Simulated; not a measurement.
## TiO2 (Rutile, P4_2/mnm): zone-centre modes under pressure

Aim: how do the optical modes of TiO2 (Rutile, P4_2/mnm) move with volume?

Program: an electronic-structure code. Level of theory: DFT PBE, scalar-relativistic, plane waves, PAW; PAW set soft_1. Results are calculated unless marked as measured.

Report form: the programs' logs are mostly left out.

## Step 1: The starting structure

Symmetry: P4_2/mnm, No. 136, tetragonal system. Conventional cell: a = 4.592 Å, b = 4.592 Å, c = 2.957 Å, α = 90.00°, β = 90.00°, γ = 90.00°. Nearest to O lie 3 Ti at 1.95 to 1.98 Å. Ti has 6 O at 1.95 to 1.98 Å nearest. Farther neighbours and most contacts between anions are not listed.

## Step 2: Relaxation

Harmonic phonons are second derivatives at a point where the forces vanish, and they are wanted at zero stress, so atoms and cell are relaxed first.

The input, input.yaml:

```yaml
crystal:
  lattice:
    - [4.5922, 0.0, 0.0]
    - [0.0, 4.5922, 0.0]
    - [0.0, 0.0, 2.9574]
  atoms:
    - { symbol: O, position: [0.30496, 0.30496, 0.0] }
    - { symbol: O, position: [0.19504, 0.80496, 0.5] }
    - { symbol: O, position: [0.69504, 0.69504, 0.0] }
    - { symbol: O, position: [0.80496, 0.19504, 0.5] }
    - { symbol: Ti, position: [0.0, 0.0, 0.0] }
    - { symbol: Ti, position: [0.5, 0.5, 0.5] }
kpoints:
  mp_grid: { grid: [6, 6, 10] }
hamiltonian:
  xc: pbe
  pseudopotentials: { kind: paw, paw: { folder: soft_1 } }
scf:
  occupations: { method: gaussian, width: 0.02 }
output:
  forces: true
  stress: true
  eigenvalues: true
  write_density: true
  write_potential: true
  elf: true
  volumetric_format: npy
relax:
  adjacent_minimum: "off"
  f_tol: 0.005
  max_steps: 80
  cell: { stress_tol: 0.05 }
```

Command:

```sh
$ dft run input.yaml --threads 4 --pin off --max-ram 16384MiB --backend cpu --events-out ev --progress --plain --runs-dir out
```

Elapsed: 4.4 s, on 4 threads of AMD EPYC 9R45, shared host; peak memory 0.58 GiB.

The steps of the relaxation:

```csv
step,energy less that of the first step (eV),largest force component (eV/Å),pressure (GPa),volume (Å³)
1,0.0000,0.0711,5.39,62.37
2,-0.0201,0.0307,1.47,63.40
3,-0.0212,0.0165,-0.05,63.83
4,-0.0213,0.0143,-0.06,63.85
5,-0.0213,0.0001,0.00,63.86
6*,-0.0261,0.0001,0.14,63.86
7,-0.0260,0.0000,0.00,63.90
8*,-0.0261,0.0000,0.01,63.90
```

Relaxation steps marked * repeat the geometry before them on a plane-wave basis chosen anew for their cell, so energy and pressure can jump there.

Forces are held to the 16 operations that the run works with; a distortion that breaks them can't arise in this run.

```csv
"conventional cell, symmetrised",before,after,change
a (Å),4.592,4.644,+1.1 %
b (Å),4.592,4.644,+1.1 %
c (Å),2.957,2.964,+0.2 %
volume (Å³/atom),10.39,10.65,+2.5 %
```

Final coordinates:

```xyz
6
Lattice="4.6435 0.0000 0.0000 0.0000 4.6435 0.0000 0.0000 0.0000 2.9637" Properties=species:S:1:pos:R:3 pbc="T T T"
O     1.4168    1.4168    0.0000
O     0.9049    3.7386    1.4818
O     3.2267    3.2267    0.0000
O     3.7386    0.9049    1.4818
Ti    0.0000    0.0000    0.0000
Ti    2.3218    2.3218    1.4818
```

Numbers from this step:

- pressure: 0.005021 GPa
- gap on the k-mesh: 1.864 eV
- volume per atom: 10.65 Å³

ELF in the ab plane at fractional z = 0.000, with atoms of O and Ti within 0.2 Å of it. It is the smooth field of the valence electrons, not physical close to the nuclei.

Ten even steps from '_' (0.02) to '@' (0.80), each cell a mean:
```
%%%%==__________::==::::##@@
##++..________==%%@@%%==--**
..__________::##@@@@@@@@++..
____________--@@@@**++@@%%--
____________::##@@####@@%%--
______::--::..==%%@@@@@@**..
__::++%%@@##==..--++**==..__
__++@@@@@@@@%%==......______
..**@@%%==##@@**..__________
__--@@@@##%%@@**..__________
==--==@@@@@@%%--________..--
@@%%----****==__________++%%
##@@++__....__________::##%%
```
Columns run along a (4.6 Å), rows up along b (4.6 Å). Atoms in or near the plane, at fractional coordinates: O at (0.31, 0.31), O at (0.69, 0.69), Ti at (0.00, 0.00).

Valence density in the ab plane at fractional z = 0.000, with atoms of O and Ti within 0.2 Å of it. It is the smooth field of the valence electrons, not physical close to the nuclei.

Ten even steps from '0' (0 e/Å³) to '9' (11 e/Å³), each cell a mean:
```
84100000000026
21000000000001
00000000133100
00000000266200
00000000244100
00000000011000
00000000000000
00023200000000
00146410000000
00135310000000
10011100000000
53000000000014
96100000000038
```
Columns run along a (4.6 Å), rows up along b (4.6 Å). Atoms in or near the plane, at fractional coordinates: O at (0.31, 0.31), O at (0.69, 0.69), Ti at (0.00, 0.00).

Electrostatic potential energy in the ab plane at fractional z = 0.000, with atoms of O and Ti within 0.2 Å of it. With pseudopotentials it is smooth inside the atoms' cores, unlike the true potential.

Ten even steps from '_' (-34 eV) to '@' (15 eV), each cell a mean:
```
____--##@@@@@@@@@@@@%%**::__
..--**%%@@@@@@@@@@%%####==::
**##%%@@@@@@@@@@**::::++##**
%%@@@@@@@@@@@@%%--____--%%@@
@@@@@@@@@@@@@@%%==....==%%@@
@@@@@@@@@@@@%%%%##++++%%@@@@
@@@@@@@@%%%%%%%%%%@@@@@@@@@@
@@@@%%==::--##%%@@@@@@@@@@@@
@@@@**..__..++@@@@@@@@@@@@@@
##%%**::__::**@@@@@@@@@@%%%%
--++##**++**@@@@@@@@@@%%**==
__..==%%@@@@@@@@@@@@%%**--__
____::##@@@@@@@@@@@@%%++..__
```
Columns run along a (4.6 Å; values clipped at the 3rd and 97th percentile), rows up along b (4.6 Å). Atoms in or near the plane, at fractional coordinates: O at (0.31, 0.31), O at (0.69, 0.69), Ti at (0.00, 0.00).

In this step the volume went from 10.39 to 10.65 Å³/atom.

## Step 3: Tight relaxation

Phonons need small forces and stress, so the relaxation is finished with tight tolerances on 8×8×12 k points.

The input, input.yaml:

```yaml
crystal:
  lattice:
    - [4.64353032, 0.0, 0.0]
    - [0.0, 4.64353032, 0.0]
    - [0.0, 0.0, 2.9636894479]
  atoms:
    - { symbol: O, position: [0.3051201455, 0.3051201455, 0.0] }
    - { symbol: O, position: [0.1948798545, 0.8051201455, 0.5] }
    - { symbol: O, position: [0.6948798545, 0.6948798545, 0.0] }
    - { symbol: O, position: [0.8051201455, 0.1948798545, 0.5] }
    - { symbol: Ti, position: [0.0, 0.0, 0.0] }
    - { symbol: Ti, position: [0.5, 0.5, 0.5] }
kpoints:
  mp_grid: { grid: [8, 8, 12] }
hamiltonian:
  xc: pbe
  pseudopotentials: { kind: paw, paw: { folder: soft_1 } }
scf:
  occupations: { method: fixed }
output:
  forces: true
  stress: true
  eigenvalues: true
relax:
  adjacent_minimum: "off"
  f_tol: 0.001
  max_steps: 60
  cell: { stress_tol: 0.01 }
```

Run time: 2 s. Hardware: 4 threads; peak memory 0.58 GiB.

Little changed from the start: no atom moved by 0.005 Å and no cell edge by 0.1 %.

This step gave:

```yaml
pressure: 0.005002 GPa
```

The largest force component left is 0.024 meV/Å and the pressure is 0.005 GPa, within the tolerances set. The cell now holds 10.65 Å³/atom.

## Step 4: Modes at rest

The modes at rest are the reference of the series, and the response to a field gives the dielectric tensor and the Born charges.

input.yaml: that of step 3 with these lines changed.

```diff
@@ -20,9 +20,7 @@
 output:
-  forces: true
-  stress: true
   eigenvalues: true
-relax:
-  adjacent_minimum: "off"
-  f_tol: 0.001
-  max_steps: 60
-  cell: { stress_tol: 0.01 }
+phonons:
+  method: dfpt
+  dielectric: true
+  rigid_motions: translations
+  raman: true
```

Run time: 2.6 min. Hardware: 4 threads; peak memory 3.4 GiB.

This step gave:

| Quantity | Value |
| --- | --- |
| sum-rule residual before enforcement | 1.63e-4 eV/Å² |
| miss of the charge sum rule | 0.002497 e |
| estimated error of the dielectric tensor | 0.02665 |
| estimated error of the Born charges | 0.02481 e |
| point group | 4/mmm |
| highest optical mode at the zone centre (no LO-TO term) | 771.1 cm⁻¹ |
| lowest optical zone-centre mode | -107.8 cm⁻¹ |
| mean high-frequency dielectric constant | 7.849 |
| largest Born charge (third of the trace) | 6.728 e |
| top of the zone-centre spectrum with the field | 771.1 cm⁻¹ |

Without the LO-TO term. Patterns of degenerate modes are one choice out of their space. The modes at Γ (shares of kinetic energy by element, %) (negative means imaginary):

```csv
mode,frequency (cm⁻¹),symmetry,O %,Ti %
1,-107.8,A2u,60,40
2,-76.8,Eu,55,45
3,-76.8,Eu,55,45
4,-38.8,B1u,0,100
5,0.0,acoustic,40,60
6,0.0,acoustic,40,60
7,0.0,acoustic,40,60
8,150.1,B1g,100,0
9,354.4,Eu,57,43
10,354.4,Eu,57,43
11,355.8,B1u,100,0
12,417.2,A2g,100,0
13,429.3,Eg,100,0
14,429.3,Eg,100,0
15,469.2,Eu,48,52
16,469.2,Eu,48,52
17,567.1,A1g,100,0
18,771.1,B2g,100,0
```

Displacements in mode 1 (-107.8 cm⁻¹), the largest set to 1:
```
O1   0.00  0.00 -1.00
O2   0.00  0.00 -1.00
O3   0.00  0.00 -1.00
O4   0.00  0.00 -1.00
Ti5  0.00  0.00  0.67
Ti6  0.00  0.00  0.67
```

Displacements in mode 18 (771.1 cm⁻¹), the largest set to 1:
```
O1   1.00  1.00  0.00
O2   1.00 -1.00  0.00
O3  -1.00 -1.00  0.00
O4  -1.00  1.00  0.00
Ti5  0.00  0.00  0.00
Ti6  0.00  0.00  0.00
```

Optical modes at the zone centre, without and with the macroscopic field of the longitudinal modes; each column is sorted by frequency, so a row need not hold one and the same mode. Modes with and without the field, by row:

```csv
rank among optical modes,no field (cm⁻¹),"q along (1, 0, 0) (cm⁻¹)","q along (0, 0, 1) (cm⁻¹)"
1,-107.8,-107.8,-76.8
2,-76.8,-76.8,-76.8
3,-76.8,-38.8,-38.8
4,-38.8,150.1,150.1
5,150.1,348.5,354.4
6,354.4,354.4,354.4
7,354.4,355.8,355.8
8,355.8,417.2,417.2
9,417.2,420.1,429.3
10,429.3,429.3,429.3
11,429.3,429.3,469.2
12,469.2,469.2,469.2
13,469.2,567.1,567.1
14,567.1,743.8,728.1
15,771.1,771.1,771.1
```

Born charge (rows field, columns displacement) (e), principal values of the symmetric part by kind of site:

```csv
atom,atoms with these values,low,middle,high,mean
O1,4,-4.88,-3.88,-1.33,-3.36
Ti5,2,5.20,7.23,7.75,6.73
```

In full for Ti5:

```
6.22 1.01 0.00
1.01 6.22 0.00
0.00 0.00 7.75
```

High-frequency dielectric tensor:

```
7.32 0.00 0.00
0.00 7.32 0.00
0.00 0.00 8.90
```

Transverse modes; imaginary modes are left out. Lines of the infrared spectrum (strongest = 100):

```csv
position (cm⁻¹),relative intensity
150,0.0
354,11
356,0.0
417,0.0
429,0.0
469,100
567,0.0
771,0.0
```

Activity x (w_L - w)^4 (n + 1)/w, 532 nm, 300 K; imaginary modes are left out; the tensors are static ones, while 532 nm light lies above the computed direct gap, where resonance would change the heights; modes without the macroscopic field alone. Lines of the Raman spectrum (strongest = 100):

```csv
position (cm⁻¹),relative intensity
150,0.2
354,0.0
356,0.0
417,0.0
429,53
469,0.0
567,100
771,0.0
```

Before it was imposed, the acoustic sum rule was missed by 1.6e-4 eV/Å² and the charge sum rule by 0.0025 e. Small misses are needed for a sound result but don't prove that mesh and cutoff are converged. The lowest optical mode is imaginary, 107.8i cm⁻¹, so the energy falls along it.

## Step 5: Relaxation of a member: 1.06 times the volume at rest

The cell is set to 1.06 times the volume at rest, and shape and atoms relax at that volume.

The input, input.yaml:

```yaml
crystal:
  lattice:
    - [4.7520228511, 0.0, 0.0]
    - [0.0, 4.7520228511, 0.0]
    - [0.0, 0.0, 2.9997018409]
  atoms:
    - { symbol: O, position: [0.3070574492, 0.3070574492, 0.0] }
    - { symbol: O, position: [0.1929425508, 0.8070574492, 0.5] }
    - { symbol: O, position: [0.6929425508, 0.6929425508, 0.0] }
    - { symbol: O, position: [0.8070574492, 0.1929425508, 0.5] }
    - { symbol: Ti, position: [0.0, 0.0, 0.0] }
    - { symbol: Ti, position: [0.5, 0.5, 0.5] }
kpoints:
  mp_grid: { grid: [8, 8, 12] }
hamiltonian:
  xc: pbe
  pseudopotentials: { kind: paw, paw: { folder: soft_1 } }
scf:
  occupations: { method: fixed }
output:
  forces: true
  stress: true
  eigenvalues: true
relax:
  adjacent_minimum: "off"
  f_tol: 0.001
  max_steps: 60
  cell: { stress_tol: 0.01, fix: [volume] }
```

It took 7.7 s on 4 threads; peak memory 0.63 GiB; 29 s of CPU time.

The steps of the relaxation:

```csv
step,energy less that of the first step (eV),largest force component (eV/Å),pressure (GPa),volume (Å³)
1,0.0000,0.0788,-10.63,67.74
2,-0.0013,0.0604,-10.44,67.74
3,-0.0028,0.0094,-9.88,67.74
4,-0.0028,0.0028,-9.90,67.74
5,-0.0028,0.0000,-9.90,67.74
6*,-0.0029,0.0001,-9.90,67.74
7,-0.0029,0.0000,-9.89,67.74
8*,-0.0029,0.0000,-9.89,67.74
```

Relaxation steps marked * repeat the geometry before them on a plane-wave basis chosen anew for their cell, so energy and pressure can jump there.

Forces are held to the 16 operations that the run works with; a distortion that breaks them can't arise in this run.

```csv
"conventional cell, symmetrised",before,after,change
a (Å),4.752,4.762,+0.2 %
b (Å),4.752,4.762,+0.2 %
c (Å),3.000,2.987,-0.4 %
volume (Å³/atom),11.29,11.29,-0.0 %
```

The relaxed structure:

```xyz
6
Lattice="4.7620 0.0000 0.0000 0.0000 4.7620 0.0000 0.0000 0.0000 2.9871" Properties=species:S:1:pos:R:3 pbc="T T T"
O     1.4678    1.4678    0.0000
O     0.9133    3.8488    1.4936
O     3.2943    3.2943    0.0000
O     3.8488    0.9133    1.4936
Ti    0.0000    0.0000    0.0000
Ti    2.3810    2.3810    1.4936
```

This step gave:

```yaml
pressure: -9.892 GPa
gap_on_the_k_mesh: 1.887 eV
volume_per_atom: 11.29 Å³
```

The largest force component left is 0.0073 meV/Å, at a pressure of -9.89 GPa.

## Step 6: Zone-centre modes of the member: 1.06 times the volume at rest

The zone-centre modes follow for 1.06 times the volume at rest, with the response to a field.

input.yaml, the sections that differ from step 5:

```yaml
crystal:
  lattice:
    - [4.7620358353, 0.0, 0.0]
    - [0.0, 4.7620358353, 0.0]
    - [0.0, 0.0, 2.9871003443]
  atoms:
    - { symbol: O, position: [0.3082209834, 0.3082209834, 0.0] }
    - { symbol: O, position: [0.1917790166, 0.8082209834, 0.5] }
    - { symbol: O, position: [0.6917790166, 0.6917790166, 0.0] }
    - { symbol: O, position: [0.8082209834, 0.1917790166, 0.5] }
    - { symbol: Ti, position: [0.0, 0.0, 0.0] }
    - { symbol: Ti, position: [0.5, 0.5, 0.5] }
output:
  eigenvalues: true
phonons:
  method: dfpt
  dielectric: true
  rigid_motions: translations
# kpoints, hamiltonian, scf: as in step 5
# relax: removed
```

It took 55 s on 4 threads; peak memory 3.5 GiB; 3.4 min of CPU time.

Numbers from this step:

| Property | Result |
| --- | --- |
| sum-rule residual before enforcement | 1.72e-4 eV/Å² |
| miss of the charge sum rule | 0.003676 e |
| estimated error of the dielectric tensor | 0.02833 |
| estimated error of the Born charges | 0.02649 e |
| highest optical mode at the zone centre (no LO-TO term) | 707.3 cm⁻¹ |
| lowest optical zone-centre mode | -200.7 cm⁻¹ |
| mean high-frequency dielectric constant | 7.829 |
| largest Born charge (third of the trace) | 6.618 e |
| top of the zone-centre spectrum with the field | 707.3 cm⁻¹ |

Without the LO-TO term. Patterns of degenerate modes are one choice out of their space. The modes at Γ (shares of kinetic energy by element, %) (negative means imaginary):

```csv
mode,frequency (cm⁻¹),symmetry,O %,Ti %
1,-200.7,A2u,60,40
2,-195.6,Eu,53,47
3,-195.6,Eu,53,47
4,-144.9,B1u,6,94
5,0.0,acoustic,40,60
6,0.0,acoustic,40,60
7,0.0,acoustic,40,60
8,178.9,B1g,100,0
9,312.1,B1u,94,6
10,331.1,Eu,63,37
11,331.1,Eu,63,37
12,395.2,Eg,100,0
13,395.2,Eg,100,0
14,405.1,A2g,100,0
15,455.8,Eu,44,56
16,455.8,Eu,44,56
17,526.4,A1g,100,0
18,707.3,B2g,100,0
```

Displacements in mode 1 (-200.7 cm⁻¹), the largest set to 1:
```
O1   0.00  0.00 -1.00
O2   0.00  0.00 -1.00
O3   0.00  0.00 -1.00
O4   0.00  0.00 -1.00
Ti5  0.00  0.00  0.67
Ti6  0.00  0.00  0.67
```

Displacements in mode 9 (312.1 cm⁻¹), the largest set to 1:
```
O1   0.00  0.00 -1.00
O2   0.00  0.00  1.00
O3   0.00  0.00 -1.00
O4   0.00  0.00  1.00
Ti5  0.00  0.00  0.21
Ti6  0.00  0.00 -0.21
```

Transverse modes; imaginary modes are left out. Infrared lines, with heights relative to the strongest:

```csv
position (cm⁻¹),label,relative intensity
179,B1g,0.0
312,B1u,0.0
331,Eu,5.7
395,Eg,0.0
405,A2g,0.0
456,Eu,100
526,A1g,0.0
707,B2g,0.0
```

Without the LO-TO term the lowest optical mode is imaginary, 200.7i cm⁻¹, so the energy falls along it, and the highest lies at 707.3 cm⁻¹.

## Step 7: A member of the series: 0.9 times the volume at rest

The cell is set to 0.9 times the volume at rest, and shape and atoms relax at that volume.

input.yaml, the sections that differ from step 6:

```yaml
crystal:
  lattice:
    - [4.4579040174, 0.0, 0.0]
    - [0.0, 4.4579040174, 0.0]
    - [0.0, 0.0, 2.8940787709]
  atoms:
    - { symbol: O, position: [0.30258404, 0.30258404, 0.0] }
    - { symbol: O, position: [0.19741596, 0.80258404, 0.5] }
    - { symbol: O, position: [0.69741596, 0.69741596, 0.0] }
    - { symbol: O, position: [0.80258404, 0.19741596, 0.5] }
    - { symbol: Ti, position: [0.0, 0.0, 0.0] }
    - { symbol: Ti, position: [0.5, 0.5, 0.5] }
output:
  forces: true
  stress: true
  eigenvalues: true
relax:
  adjacent_minimum: "off"
  f_tol: 0.001
  max_steps: 60
  cell: { stress_tol: 0.01, fix: [volume] }
# kpoints, hamiltonian, scf: as in step 6
# phonons: removed
```

Elapsed: 4.3 s, on 4 threads; peak memory 0.61 GiB; 16 s of CPU time.

Relaxation path:

```csv
step,energy less that of the first step (eV),largest force component (eV/Å),pressure (GPa),volume (Å³)
1,0.0000,0.0640,28.24,57.51
2,-0.0007,0.0456,28.14,57.51
3,-0.0011,0.0029,27.97,57.51
4,-0.0011,0.0001,27.97,57.51
5*,-0.0011,0.0001,27.97,57.51
```

Relaxation steps marked * repeat the geometry before them on a plane-wave basis chosen anew for their cell, so energy and pressure can jump there.

The run keeps the 16 symmetry operations that it works with, so distortions that break them were not tested.

```csv
"conventional cell, symmetrised",before,after,change
a (Å),4.458,4.453,-0.1 %
b (Å),4.458,4.453,-0.1 %
c (Å),2.894,2.901,+0.2 %
volume (Å³/atom),9.59,9.59,-0.0 %
```

The relaxed structure:

```cif
data_structure
_symmetry_space_group_name_H-M 'P 1'
_symmetry_Int_Tables_number 1
_cell_length_a 4.4525
_cell_length_b 4.4525
_cell_length_c 2.9011
_cell_angle_alpha 90.000
_cell_angle_beta 90.000
_cell_angle_gamma 90.000
_cell_volume 57.51
loop_
_atom_site_label
_atom_site_type_symbol
_atom_site_fract_x
_atom_site_fract_y
_atom_site_fract_z
_atom_site_occupancy
O1 O 0.30217 0.30217 0.00000 1
O2 O 0.19783 0.80217 0.50000 1
O3 O 0.69783 0.69783 0.00000 1
O4 O 0.80217 0.19783 0.50000 1
Ti5 Ti 0.00000 0.00000 0.00000 1
Ti6 Ti 0.50000 0.50000 0.50000 1
```

This step gave:

```yaml
pressure: 27.97 GPa
gap_on_the_k_mesh: 1.988 eV
volume_per_atom: 9.586 Å³
```

The largest force component left is 0.14 meV/Å, at a pressure of 27.97 GPa.

[end of part 1 of 2]

[Logs are printed without paths, hosts, clocks, repeated set-up lines and the standing remarks that a program may print on its own settings, such as how far it seeks lower states.]

[Hosts, paths, dates, database ids (printed as entryN), source tags and the programs' standing remarks are cut or masked in the printed files.]
